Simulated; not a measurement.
# Electronic dielectric constant of KTaO₃ under uniform compression: three fixed-polarisability rules and the implied change of polarisability

Pressure changes the refractive index of an optical crystal, and the quickest estimate treats the crystal as a set of unchanging dipoles packed more closely. For cubic KTaO₃ the question is what this picture predicts for the electronic dielectric constant $\varepsilon$, and how the polarisability must change if the prediction fails. Here $\varepsilon$ is the response of the electrons with the nuclei held still, and $n=\sqrt{\varepsilon}$ well below the absorption edge.

| quantity | symbol | value | unit | origin |
| --- | --- | --- | --- | --- |
| volume per formula unit, reference cell | $V_1$ | 63.44 | Å³ | from the cell |
| electronic dielectric constant there, mean of the principal values (independent particles, no local fields) | $\varepsilon_1$ | 5.461 | – | computed [1] |
| volume per formula unit, scaled cell | $V_2$ | 59.63 | Å³ | from the cell |
| computed constant at the second volume, used only to infer the change of polarisability | $\varepsilon_2$ | 5.349 | – | computed [1] |
| least direct gap at the first volume | $E_{g,1}$ | 2.83 | eV | computed [1] |
| least direct gap at the second volume | $E_{g,2}$ | 2.93 | eV | computed [1] |

[1] Computed: unnamed code, DFT, PBE, plane-wave PAW, default files, scalar-relativistic, independent-particle optical response without local fields.

Both dielectric constants are computed, not measured. Starting structures of one or more of the runs came from the Crystallography Open Database.

## A student's solution (contains a mistake)

> The Lorentz-Lorenz rule says that $V(\varepsilon-1)/(\varepsilon+2)$ is constant. The ratio of densities is
>
> $$\frac{\rho_2}{\rho_1}=\frac{V_1}{V_2}=\frac{63.44}{59.63}=1.064.$$
>
> At the first volume
>
> $$x_1=\frac{\varepsilon_1-1}{\varepsilon_1+2}=\frac{5.461-1}{5.461+2}=0.5979.$$
>
> The volume has become smaller, so I reduce the factor by the same ratio:
>
> $$x_2=\frac{0.5979}{1.064}=0.5619,\qquad \varepsilon_{LL}=\frac{1+2\times0.5619}{1-0.5619}=4.848.$$
>
> Compression lowers the dielectric constant.

## Tutor's comment: more dipoles per volume

The ratio is inverted in the step for $x_2$. If $Vx$ is constant, a smaller $V$ needs a larger $x$. The factor $x$ counts polarisability per volume, so it follows the density.

The result itself gives the mistake away. The dipoles are assumed unchanged and there are more of them in each cubic centimetre, yet the medium is said to respond less. The model cannot do that, whatever the real crystal does.

## From the dipole to the dielectric constant

Let each formula unit carry a dipole $\alpha E_{loc}$. In Gaussian units

$$P=\frac{\alpha}{V}E_{loc},\qquad E_{loc}=E+bP.$$

To find $b$, cut a sphere around one dipole, large compared with the atomic spacing. Its wall carries the surface charge $-P\cos\theta$, whose field at the centre is

$$2\pi P\int_0^{\pi}\cos^2\theta\,\sin\theta\,d\theta=\frac{4\pi}{3}P.$$

Equal dipoles $p$ inside the sphere add $p\sum_j(3z_j^2-r_j^2)/r_j^5$. This vanishes in cubic surroundings, where the sums over $x^2$, $y^2$ and $z^2$ are equal. Hence $b=4\pi/3$. If the local field is ignored, $b=0$.

Eliminating $E_{loc}$ gives $P(1-b\alpha/V)=(\alpha/V)E$. With $\varepsilon E=E+4\pi P$,

$$\varepsilon-1=\frac{4\pi\alpha/V}{1-b\alpha/V}=\frac{4\pi}{V/\alpha-b}.$$

For $b=4\pi/3$, adding 3 to both sides gives $\varepsilon+2=3/(1-4\pi\alpha/3V)$, and division yields the Lorentz-Lorenz rule:

$$x\equiv\frac{\varepsilon-1}{\varepsilon+2}=\frac{4\pi\alpha}{3V},\qquad \varepsilon=\frac{1+2x}{1-x}.$$

For $b=0$ the Drude form follows, $V(\varepsilon-1)=4\pi\alpha$. The Gladstone-Dale rule, $V(n-1)$ constant, is empirical.

For small $\delta=\varepsilon-1$, the three quantities that scale as $1/V$ become $\delta/3$, $\delta$ and $\delta/2$. All three rules then say $\delta\propto1/V$. They separate here because $\delta$ is not small.

## The compressed crystal with fixed dipoles

The student's density ratio and $x_1$ are correct. The scaled factor is

$$x_2=x_1\frac{\rho_2}{\rho_1}=0.5979\times1.064=0.6362,$$

and the Lorentz-Lorenz prediction is

$$\varepsilon_{LL}=\frac{1+2\times0.6362}{1-0.6362}=6.246.$$

The Drude form gives

$$\varepsilon_D=1+(5.461-1)\times1.064=5.747,$$

and Gladstone-Dale gives

$$\varepsilon_{GD}=\left[1+(\sqrt{5.461}-1)\times1.064\right]^2=5.868.$$

All three rise, as they must.

## The polarisability implied by the second volume

Now let $\alpha$ vary and read it from each computed constant through the Lorentz-Lorenz relation:

$$\alpha_1=\frac{3V_1x_1}{4\pi}=\frac{3\times63.44\times0.5979}{4\pi}=9.055\ \text{Å}^3,$$

$$\alpha_2=\frac{3V_2}{4\pi}\,\frac{\varepsilon_2-1}{\varepsilon_2+2}=\frac{3\times59.63}{4\pi}\times\frac{5.349-1}{5.349+2}=8.424\ \text{Å}^3.$$

If $\alpha\propto V^{\Lambda}$, then

$$\Lambda=\frac{\ln(\alpha_2/\alpha_1)}{\ln(V_2/V_1)}=\frac{\ln(8.424/9.055)}{\ln(59.63/63.44)}=\frac{-0.07223}{-0.06194}=1.2.$$

A fixed dipole has $\Lambda=0$. At $\Lambda=1$ the ratio $\alpha/V$, and with it $\varepsilon$, would not change. The exponent restates the second computed point and is not a prediction of it.

| step | symbol | value | unit |
| --- | --- | --- | --- |
| ratio of densities | $\rho_2/\rho_1$ | 1.064 | – |
| Clausius-Mossotti factor at the first volume | $x_1$ | 0.5979 | – |
| scaled factor | $x_2$ | 0.6362 | – |
| Lorentz-Lorenz prediction | $\varepsilon_{LL}$ | 6.246 | – |
| Drude-form prediction | $\varepsilon_D$ | 5.747 | – |
| Gladstone-Dale prediction | $\varepsilon_{GD}$ | 5.868 | – |
| polarisability at the first volume | $\alpha_1$ | 9.055 | Å³ |
| polarisability implied at the second volume | $\alpha_2$ | 8.424 | Å³ |
| exponent of the polarisability | $\Lambda$ | 1.2 | – |

| quantity | this estimate | held against | unit | estimate less reference |
| --- | --- | --- | --- | --- |
| Lorentz-Lorenz, against the calculation at the second volume | 6.246 | 5.349 (a) | – | +0.897 (+16.8 %) |
| Drude form, against the calculation at the second volume | 5.747 | 5.349 (a) | – | +0.40 (+7.4 %) |
| Gladstone-Dale, against the calculation at the second volume | 5.868 | 5.349 (a) | – | +0.52 (+9.7 %) |

(a) Full calculation, as in [1].

## Why closer packing does not raise the constant

The reference is a density-functional calculation with independent particles and no local fields. It finds that $\varepsilon$ falls by about 0.11, so all three rules have the wrong sign of the change. The student's 4.848 has the right sign and even lies nearer to the reference than the correct Lorentz-Lorenz value, but only because an inverted ratio happens to imitate a shrinking polarisability.

A different local field cannot repair the rules. The oxygen sites of a perovskite lack cubic surroundings, so $b=4\pi/3$ is not exact even for point dipoles. But the general formula shows that, for any fixed $b$ and $\alpha$, a smaller $V$ raises $\varepsilon$. The polarisability itself must fall faster than the volume. The value 1.2 belongs to the Lorentz choice of $b$; since the computed constants contain no local fields, $\alpha$ is an effective quantity.

Penn's picture suggests the cause. It sets $\varepsilon-1$ equal to the squared ratio of the plasma energy to an average gap $E_P$. The squared plasma energy is proportional to the electron density, so $\varepsilon-1\propto1/(VE_P^2)$. A density increase of about 6 % is offset if $E_P$ widens by about 3 %; the computed fall needs roughly 4 to 5 %. The least direct gap widens by roughly 0.1 eV, or between 3 and 4 %, which would already roughly cancel the density effect if the average gap widened in the same proportion. That the average gap widens somewhat more is argued from this, not shown. Stronger mixing of oxygen and tantalum states at shorter distance is a plausible reason, but a conjecture.

The fall is only about 2 %. An error of 1 % in the ratio of the two constants would move $\Lambda$ by about 0.1, so its excess over 1 is less certain than the failure of $\Lambda=0$. The fixed fractional positions add no error, because symmetry fixes them while the crystal stays cubic.

## Range of validity

The fixed-dipole rules suit gases and many molecular liquids, whose units overlap little and keep their polarisability when compressed. In KTaO₃ they fail for a volume reduction of about 6 %, and the volume dependence of the bands takes over. The fitted exponent describes the interval between the two volumes and should not be carried far beyond it.

- **Frequency:** the light must lie well above the lattice vibrations and well below the direct gap. At low frequency the soft polar mode dominates the dielectric constant; near the gap, dispersion and absorption enter.
- **Temperature:** expansion is only part of the effect of heating. Lattice vibrations also shift the gap at constant volume, and no density rule contains this.
- **Doping:** the crystal must be insulating. Free carriers add a response of their own, strongest in the infrared.
- **Size and strain:** the sample must be many cells thick and uniformly compressed. A strained film needs a dielectric tensor, and a very thin one also needs its surfaces treated.
- **Coupling:** as $b\alpha/V$ approaches 1, the dipole formula diverges. Overlapping electron clouds invalidate the point-dipole picture before that, and a band calculation with local fields must replace it.

Wall times in the study that this comes from, which may hold more runs than are used here (SCF and optical response, PBE, KTaO3, 5 atoms, k-mesh 6×6×6, cutoff 420 eV, dense mesh 6×6×6): 2 runs, 6.3 to 6.5 s each, on 4 threads of Intel Xeon Platinum 8488C (Sapphire Rapids), shared host.
